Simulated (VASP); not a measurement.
# Bulk modulus, pressure derivative and an extrapolated pressure for hexagonal WC from a normalised-stress plot

Tungsten carbide is used for the anvils of high-pressure presses, so its pressure at a given compression is a working quantity. I have six self-consistent runs of the hexagonal monocarbide at scaled volumes, each with a pressure from the stress theorem. I want the bulk modulus $B_0$ and its pressure derivative $B'$ from them by hand. As a check for sense, I also want the pressure of a seventh run, withheld from the fit and more compressed than any run in it.

## From the energy to a straight line

I measure compression by the Eulerian strain, positive when the crystal is squeezed:

$$f=\tfrac12\left[(V_0/V)^{2/3}-1\right],\qquad \frac{V_0}{V}=(1+2f)^{3/2}$$

The energy has its minimum at $f=0$, so its expansion starts at $f^2$. I stop after the cubic term because the strains are only a few hundredths. This is the one physical approximation:

$$E=E_0+\tfrac92B_0V_0f^2\left[1+\xi f\right]$$

The two derivatives needed for the pressure are

$$\frac{dE}{df}=9B_0V_0f\left[1+\tfrac32\xi f\right],\qquad \frac{df}{dV}=-\frac{1}{3V_0}\left(\frac{V_0}{V}\right)^{5/3}=-\frac{(1+2f)^{5/2}}{3V_0}$$

and therefore

$$P=-\frac{dE}{df}\frac{df}{dV}=3B_0f(1+2f)^{5/2}\left[1+\tfrac32\xi f\right]$$

To identify $\xi$, I expand the bulk modulus to first order in $f$:

$$B=-V\frac{dP}{dV}=\frac{1+2f}{3}\frac{dP}{df}\approx B_0\left[1+(12+3\xi)f\right]$$

Since $P\approx3B_0f$, the derivative $dB/dP$ at zero pressure is $4+\xi$, so $\xi=B'-4$. Dividing the known factor out of $P$ leaves a straight line:

$$F=\frac{P}{3f(1+2f)^{5/2}}=B_0+\tfrac32B_0(B'-4)f$$

## The volume of zero pressure

The strain needs $V_0$ first. I take it from the pressures themselves, with a parabola through the three middle runs. All volumes are per atom.

| quantity | symbol | value | unit | origin |
| --- | --- | --- | --- | --- |
| volume an atom at the scale 0.98 | $V_{-}$ | 10.0730 | Å³ | computed [1] |
| pressure there (a third of the trace of the stress) | $P_{-}$ | 9.010 | GPa | computed [1] |
| volume an atom at the scale 1 | $V_{c}$ | 10.2786 | Å³ | computed [1] |
| pressure there (a third of the trace of the stress) | $P_{c}$ | 0.049 | GPa | computed [1] |
| volume an atom at the scale 1.02 | $V_{+}$ | 10.4842 | Å³ | computed [1] |
| pressure there (a third of the trace of the stress) | $P_{+}$ | −8.026 | GPa | computed [1] |
| volume an atom of the withheld run | $V^*$ | 9.6619 | Å³ | from the cell |

[1] Computed: VASP 6.6.1, plane waves and PAW, Kohn-Sham DFT, PBEsol.

The runs are equally spaced, so the slope at the middle one is

$$D_1=\frac{P_+-P_-}{V_+-V_-}=\frac{-8.026-9.010}{10.4842-10.0730}=-41.43\ \text{GPa/Å}^3$$

and the curvature is

$$D_2=\frac{2}{0.4112}\left[\frac{-8.026-0.049}{0.2056}-\frac{0.049-9.010}{0.2056}\right]=21.0\ \text{GPa/Å}^6$$

Setting $P_c+D_1x+\tfrac12D_2x^2=0$, with $x=V_0-V_c$, and putting the first estimate $x=-P_c/D_1$ into the small quadratic term gives

$$V_0=V_c-\frac{P_c}{D_1}-\frac{D_2(P_c/D_1)^2}{2D_1}$$

$$V_0=10.2786-\frac{0.049}{-41.43}-\frac{21.0\times1.399\times10^{-6}}{2\times(-41.43)}=10.2798\ \text{Å}^3$$

I leave the middle run out of the line. It lies only 0.0012 Å³ from $V_0$, so half a unit in the last digit of $V_0$ would move its $F$ by nearly 20 GPa.

## The line

For the most compressed run in the fit, $V=9.8674$ Å³ and $P=18.995$ GPa:

$$100f=50\left[\left(\frac{10.2798}{9.8674}\right)^{2/3}-1\right]=1.384$$

$$F=\frac{18.995}{3\times0.01384\times(1+2\times0.01384)^{5/2}}=427.3\ \text{GPa}$$

The other runs go the same way.

Runs in the fit, with the Eulerian strain and the normalised stress; u = 100f less its mean, w = F less its mean; the sums of the last two columns are S_xx and S_xy (computed: VASP 6.6.1, plane waves and PAW, Kohn-Sham DFT, PBEsol):

| V (Å³ an atom) | P (GPa) | 100f | F (GPa) | u | w | u² | u·w |
| --- | --- | --- | --- | --- | --- | --- | --- |
| 9.8674 | 18.995 | 1.384 | 427.3 | 1.7386 | 2.94 | 3.0227 | 5.111 |
| 10.0730 | 9.010 | 0.682 | 425.7 | 1.0366 | 1.34 | 1.0745 | 1.389 |
| 10.4842 | −8.026 | −0.652 | 424.0 | −0.2974 | −0.36 | 0.0884 | 0.107 |
| 10.6897 | −15.298 | −1.286 | 423.2 | −0.9314 | −1.16 | 0.8675 | 1.080 |
| 10.8953 | −21.825 | −1.901 | 421.6 | −1.5464 | −2.76 | 2.3914 | 4.268 |
| sum |  | −1.773 | 2121.8 |  |  | 7.4445 | 11.955 |
| mean |  | −0.3546 | 424.36 |  |  |  |  |

Minimising $\sum(w-bu)^2$ with respect to $b$ gives $b=\sum uw/\sum u^2$. The line passes through the means, which fixes the intercept:

$$b=\frac{11.955}{7.4445}=1.61\ \text{GPa per unit of }100f$$

$$B_0=424.36-1.61\times(-0.3546)=424.93\ \text{GPa}$$

As a check, $-V_0D_1$ is about 430 GPa. The slope in $f$ itself is $100b$, so

$$B'=4+\frac{2\times100\times1.61}{3\times424.93}=4.25$$

Residuals of the line, F less (intercept + slope × 100f) (arithmetic):

| 100f | F | line | residual |
| --- | --- | --- | --- |
| 1.384 | 427.3 | 427.16 | 0.14 |
| 0.682 | 425.7 | 426.03 | −0.33 |
| −0.652 | 424.0 | 423.88 | 0.12 |
| −1.286 | 423.2 | 422.86 | 0.34 |
| −1.901 | 421.6 | 421.87 | −0.27 |

Squaring the residuals, adding them, dividing by $5-2=3$ and taking the root gives the scatter, $s=0.33$ GPa. The standard error of the slope is $s/\sqrt{S_{xx}}$, about 0.1 GPa, which makes $B'$ uncertain by about 0.02. The intercept is uncertain by about 0.15 GPa.

## The withheld run

At $V^*=9.6619$ Å³,

$$100f^*=50\left[\left(\frac{10.2798}{9.6619}\right)^{2/3}-1\right]=2.110$$

$$c^*=3f^*(1+2f^*)^{5/2}=3\times0.02110\times(1.0422)^{5/2}=0.07019$$

$$P^*=0.07019\times(424.93+1.61\times2.110)=30.064\ \text{GPa}$$

With $B'$ fixed at 4 the line is level, and I get

$$P_2^*=0.07019\times424.93=29.826\ \text{GPa}$$

For the error I treat the scatter as independent and equal in $F$ for every run. The variances of the new run, the mean and the slope then add:

$$\sigma_{\rm pred}=s\sqrt{1+\frac1n+\frac{(100f^*-\bar X)^2}{S_{xx}}}=0.33\sqrt{1+\frac15+\frac{(2.465)^2}{7.4445}}=0.47\ \text{GPa}$$

As a pressure this is $\sigma_P=0.07019\times0.47=0.033$ GPa.

| quantity | this estimate | held against | unit | estimate less reference |
| --- | --- | --- | --- | --- |
| pressure at the withheld volume, third-order line | 30.064 | 30.144 (a) | GPa | −0.080 (−0.3 %) |
| pressure there, second order (B' = 4) | 29.826 | 30.144 (a) | GPa | −0.32 (−1.1 %) |
| bulk modulus, against a third-order fit to the total energies of all seven volumes | 424.93 | 424.8 (b) | GPa | +0.13 (+0.0 %) |
| pressure derivative, against that fit | 4.25 | 4.26 (b) | – | −0.010 (−0.2 %) |
| volume of zero pressure, against the minimum of that fit | 10.2798 | 10.282 (b) | Å³ | −0.0022 (−0.0 %) |

(a) Full calculation of the withheld volume, by VASP 6.6.1, plane waves and PAW, Kohn-Sham DFT, PBEsol.

(b) Full calculation: VASP 6.6.1, plane waves and PAW, Birch-Murnaghan fit, PBEsol.

## How good is the prediction?

The third-order line falls short of the full calculation by 0.080 GPa, or 0.3 %. That is more than twice $\sigma_P$, but $s$ rests on only three degrees of freedom. With so few, a miss this large should turn up by chance about one time in ten, so scatter remains a fair explanation.

The obvious rival is a missing $f^2$ term in $F$. To raise the withheld pressure it would have to bend the plot upwards, lifting both end runs above the fitted line. The most compressed run does lie above it, by 0.14 GPa, but the most expanded lies below it, by 0.27 GPa. The fitted runs therefore give this cause no support.

$B_0$ and $B'$ agree with the energy fit within their uncertainties. The stresses and energies of these runs therefore give the same stiffness and the same trend with pressure.

The zero-pressure volumes differ by only 0.0022 Å³, yet this plot would notice. An error $\delta V_0$ shifts $f$ by about $\delta V_0/3V_0$ and changes $F$ by the share $\delta f/f$. With the energy fit's volume, the two runs nearest $V_0$ would move by about 5 GPa in opposite directions. The residuals show no such split, so the stresses need their own $V_0$. The full calculation shows that most of the difference arises because the stress gives a slightly lower pressure than the slope of the free energy, as expected of a finite plane-wave basis, and that the rest comes from extrapolating the reference energies to zero smearing.

## What this says of WC

Within this calculation, WC is very stiff, as its strong tungsten–carbon bonds lead one to expect, and its energy is almost quadratic in Eulerian strain. The small excess of $B'$ over 4 still matters: leaving it out raises the shortfall at the withheld volume to 0.32 GPa.

The modulus belongs to uniform scaling. Symmetry fixes both atomic positions, so under hydrostatic pressure only the axial ratio could relax. The crystal is stiffer along $c$ than across it, and that freedom would lower the modulus slightly.

I would trust the line for interpolation and for a short step beyond the fitted runs. At much stronger compression the omitted terms grow, and a change of structure would end its validity altogether. For a real anvil, the usual error of a few per cent in a PBEsol modulus outweighs the 0.3 % miss found here.

Wall times in the study that this comes from, which may hold more runs than are used here (VASP, PBEsol, WC, 2 atoms), all on 2 MPI ranks of Intel Xeon Platinum 8488C (Sapphire Rapids), shared host:

| run | k-mesh | cutoff | runs | wall time |
| --- | --- | --- | --- | --- |
| cell relaxation | 9×9×8 | 520 eV | 1 | 16 s |
| SCF | 9×9×8 | 520 eV | 6 | 5.4 to 8.6 s each |
| SCF and bands | 9×9×8 | 520 eV | 1 | 16 s |
| SCF and DOS | 13×13×12 | 520 eV | 1 | 21 s |
| relaxation of atoms | 9×9×8 | 520 eV | 1 | 6.8 s |
| relaxation of atoms (altered settings) | 9×9×8 | 180 eV | 1 | 2.2 s |

[Starting structures of one or more of these runs were taken from the Crystallography Open Database.]
